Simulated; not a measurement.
# Bands by layer and vacuum level of trilayer T-GeI2, part 2 of 3

Aim: the bands that angle-resolved photoemission would see on trilayer T-GeI2, and the vacuum level. Spin–orbit coupling is left out of the bands unless a step names it.

DFT, LDA, plane-wave PAW, default files, scalar-relativistic.

So far: Set-up; Bands by layer.

## 2. Bands by layer (continued)

Maxima picked by a test of local sharpness, so broad peaks and shoulders can be missing; peaks within 0.45 eV of a curve's cut are left out. Valence peaks, by row:

```
photon energy (eV)  binding energy (eV)  height (% of the maximum within 13 eV)  main shell  its share (%)
              21.2                7.654                                   8.526        I 5p          99.43
              21.2                3.204                                   50.72        I 5p          89.07
              21.2                2.704                                   54.75        I 5p          89.98
              21.2                1.304                                     100        I 5p          98.99
              21.2               0.3041                                   43.73        I 5p          99.29
              40.8                 24.3                                   66.81       Ge 3d          99.92
              40.8                12.05                                   19.85        I 5s          92.97
              40.8                7.654                                    13.6        I 5p          59.49
              40.8                3.204                                   45.75        I 5p          93.75
              40.8                2.654                                   50.43        I 5p          94.46
              40.8                1.304                                     100        I 5p          99.17
              40.8               0.3041                                   43.38        I 5p          95.26
              1487                 24.3                                   436.8       Ge 3d          99.97
              1487                 12.1                                   97.39        I 5s           95.1
              1487                7.654                                   38.69       Ge 4s          68.69
              1487                2.704                                   59.59        I 5p          83.67
              1487                1.254                                     100        I 5p          95.85
              1487               0.2541                                    55.1        I 5p          80.49
              2150                 24.3                                   242.7       Ge 3d          99.95
              2150                 12.1                                     100        I 5s          95.85
              2150                7.654                                   38.79       Ge 4s          69.03
              2150                2.754                                   57.64        I 5p          85.33
              2150                1.254                                   97.81        I 5p          96.03
              2150               0.2541                                   54.56        I 5p          80.46
              5950                 24.3                                    35.4       Ge 3d          99.69
              5950                 12.1                                     100        I 5s          97.55
              5950                7.654                                   32.69       Ge 4s           70.5
              5950                2.754                                   40.63        I 5p          88.61
              5950                1.254                                   70.54        I 5p          95.97
              5950               0.2541                                   41.14        I 5p          78.28
```

From the valence-band maximum. Planar mean, electrostatic potential against z:

z (Å), planar mean, electrostatic potential (eV) and a bar from the least value:
```
        0       5.87 ##############################
        1       5.87 ##############################
        2       5.87 ##############################
        3       5.87 ##############################
        4       5.87 ##############################
        5       5.87 ##############################
        6       5.85 ##############################
        7       5.47 #############################
        8       0.30 ############
        9      -1.34 #######
       10      -3.10 #
       11      -1.87 #####
       12      -0.36 ##########
       13       3.42 ######################
       14       2.20 ##################
       15      -0.56 #########
       16      -2.21 ####
       17      -2.50 ###
       18      -0.81 ########
       19       1.46 ################
       20       4.03 ########################
       21      -0.38 ##########
       22      -1.82 #####
       23      -3.42 
       24      -1.62 ######
       25      -0.21 ##########
       26       5.33 ############################
       27       5.84 ##############################
       28       5.87 ##############################
       29       5.87 ##############################
       30       5.87 ##############################
       31       5.87 ##############################
       32       5.87 ##############################
```

Shapes are the site's partial DOS without matrix elements, which overweights lines from ligand s bands. Table of intensity by emission energy less the core level's binding energy, zero at the valence-band maximum; read off at these points; values in % of the unpolarised maximum:

```
emission energy less the core level's binding energy (eV)  Ge K-beta valence  Ge K-beta valence, E along x  Ge K-beta valence, E along y  Ge K-beta valence, E along z  Ge L3-N1
                                                    -26.0              0.430                         0.436                         0.436                         0.417     0.161
                                                    -25.0              0.481                         0.489                         0.489                         0.465     0.181
                                                    -24.0              0.540                         0.550                         0.550                         0.521     0.204
                                                    -23.0              0.611                         0.622                         0.622                         0.589     0.233
                                                    -22.0              0.700                         0.713                         0.713                         0.673     0.269
                                                    -21.0              0.814                         0.831                         0.831                         0.779     0.315
                                                    -20.0              0.963                         0.985                         0.985                         0.918     0.374
                                                    -19.0               1.17                          1.20                          1.20                          1.10     0.453
                                                    -18.0               1.46                          1.50                          1.50                          1.37     0.566
                                                    -17.0               1.91                          1.98                          1.98                          1.77     0.737
                                                    -16.0               2.67                          2.80                          2.80                          2.43      1.03
                                                    -15.0               4.19                          4.43                          4.43                          3.70      1.65
                                                    -14.0               7.70                          8.26                          8.26                          6.56      3.73
                                                    -13.0               15.0                          16.0                          16.0                          13.1      9.78
                                                    -12.2               19.0                          19.4                          19.4                          18.3      9.76
                                                    -12.0               18.7                          18.9                          18.9                          18.3      8.74
                                                    -11.0               11.9                          11.7                          11.7                          12.3      5.40
                                                    -10.0               7.51                          7.45                          7.45                          7.63      7.60
                                                     -9.0               6.65                          6.65                          6.65                          6.65      20.6
                                                     -8.0               7.76                          7.78                          7.78                          7.72      80.1
                                                     -7.0               11.0                          11.0                          11.0                          11.0      80.1
                                                     -6.0               19.0                          18.9                          18.9                          19.1      23.5
                                                     -5.0               40.0                          39.8                          39.8                          40.4      8.08
                                                     -4.0               79.3                          80.0                          80.0                          77.7      5.47
                                                     -3.0               99.9                           102                           102                          96.2      6.52
                                                     -2.0               79.1                          78.4                          78.4                          80.4      9.70
                                                     -1.0               44.2                          43.6                          43.6                          45.5      24.6
                                                      0.0               22.2                          21.9                          21.9                          22.8      27.9
                                                      1.0               11.7                          11.6                          11.6                          11.9      6.37
```

Window up to 6.5 eV. Shell moments, by row:

```
element  shell  occupied states an atom  centre of occupied part (eV)  rms width of occupied part (eV)  centre up to the window's top (eV)  rms width up to the window's top (eV)
      I     5s                    1.919                        -11.77                            1.843                               -11.2                                  3.381
      I     5p                    5.074                        -2.208                            1.716                              -1.386                                  2.563
     Ge     4s                     1.98                        -6.286                            3.341                              -6.255                                  3.383
     Ge     4p                    1.931                        -4.132                            3.247                              0.7567                                  4.024
     Ge     3d                       10                        -24.29                           0.3218                              -24.29                                 0.3274
```

The spectra weight each projected shell by its atomic cross section (Dirac–Hartree–Slater) and angular factor, for unpolarised light with the analyser at 54.7° from the beam. Broadening, on top of any smearing of the DOS itself: a Gaussian of 0.35 eV and a Lorentzian of 0.05 eV plus 0.03 times the binding energy (full widths), Fermi edge at 300 K. Each atom is damped by exp[−depth/(λ cos θ)], θ = 75° from the normal, λ from the universal curve. Curves are cut 10 eV under the photon energy, above any shell that the free atom's threshold puts out of reach, or at the lower edge of the window: 11 eV at 21.2 eV, 26.3 eV at 40.8 eV, 26.3 eV at 1486.7 eV, 26.3 eV at 2150 eV and 26.3 eV at 5950 eV. Dipole terms alone, which is rough above 3 keV; no background, satellites or final-state effects.

Share of each shell in the spectrum's area (%), by photon energy:

```
shell  21.2 eV  40.8 eV  1486.7 eV  2150 eV  5950 eV
 I 5s      0.0      6.3       11.7     16.3     31.4
 I 5p     94.9     64.8       24.4     32.4     45.0
Ge 4s      0.0      2.3        4.5      6.1      9.9
Ge 4p      5.0      1.8        2.1      2.4      2.0
Ge 3d      0.0     24.7       57.3     42.8     11.8
```

Cross sections used, in Mb an electron:

```
shell  21.2 eV  40.8 eV  1486.7 eV  2150 eV  5950 eV
 I 5s        -    0.050     9.6e-4   4.9e-4   7.1e-5
 I 5p      1.9     0.19     7.5e-4   3.7e-4   3.8e-5
Ge 4s   0.0022    0.078     7.4e-4   3.7e-4   4.3e-5
Ge 4p     0.73    0.064     3.6e-4   1.5e-4   8.9e-6
Ge 3d        -     0.17     0.0019   5.3e-4   1.0e-5
```

Regions along c: top from 22.0 to 28.5 Å, middle from 14.1 to 19.0 Å.

States with weight above 0.08 nearest the zero at K of the zone, within the window kept, -7.1 to 5.8 eV (levels that the program groups as degenerate share a row):

```
E (eV)  weight, total  weight, top  weight, middle
 -1.76           1.00         0.24            0.11
 -1.76           1.00         0.07            0.44
 -1.75           1.00         0.23            0.44
 -1.43           1.00         0.26            0.08
 -1.38           1.00         0.42            0.23
 -1.37           1.00         0.04            0.24
 -0.17           1.00         0.53            0.09
 -0.16           1.00         0.00            0.09
 -0.06           1.00         0.05            0.77
  3.24           1.00         0.02            0.39
```

States with weight above 0.08 nearest the zero at Γ of the zone, within the window kept, -7.1 to 5.8 eV (levels that the program groups as degenerate share a row):

```
E (eV)  weight, total  weight, top  weight, middle
 -1.59           2.00         0.12            1.13
 -1.50           2.00         0.38            0.31
 -1.37           2.00         0.54            0.59
 -1.26           2.00         0.58            0.71
 -1.22           1.00         0.39            0.09
 -1.15           2.00         0.53            0.17
 -1.12           1.00         0.39            0.10
 -1.09           2.00         0.23            0.85
 -0.35           1.00         0.18            0.29
 -0.03           1.00         0.12            0.45
```

States with weight above 0.08 nearest the zero at M of the zone, within the window kept, -7.1 to 5.8 eV (levels that the program groups as degenerate share a row):

```
E (eV)  weight, total  weight, top  weight, middle
 -2.37           1.00         0.23            0.29
 -1.98           1.00         0.19            0.33
 -1.50           1.00         0.14            0.47
 -1.49           1.00         0.22            0.35
 -1.41           1.00         0.31            0.04
 -1.25           1.00         0.28            0.01
 -1.05           1.00         0.30            0.06
 -1.05           1.00         0.13            0.44
 -0.87           1.00         0.15            0.37
 -0.72           1.00         0.14            0.48
```

The largest force component on a free atom is 0.098 eV/Å, so the geometry isn't quite at rest for these settings.

Measured cost: 54 s on 8 threads of Arm Neoverse V1, shared host (SCF, states at listed k-points and DOS, LDA, GeI2, 9 atoms, k-mesh 6×6×1, cutoff 420 eV).

(Continued in part 3 of 3.)

[Logs are printed without paths, hosts, clocks, repeated set-up lines and the standing remarks that a program may print on its own settings, such as how far it seeks lower states.]

[Hosts, paths, dates, database ids (printed as entryN), source tags and the programs' standing remarks are cut or masked in the printed files.]

[Maps of the electrostatic potential energy from the program leave out the sawtooth potential of an applied field or a dipole correction, so their vacuum need not be flat; work functions include it.]
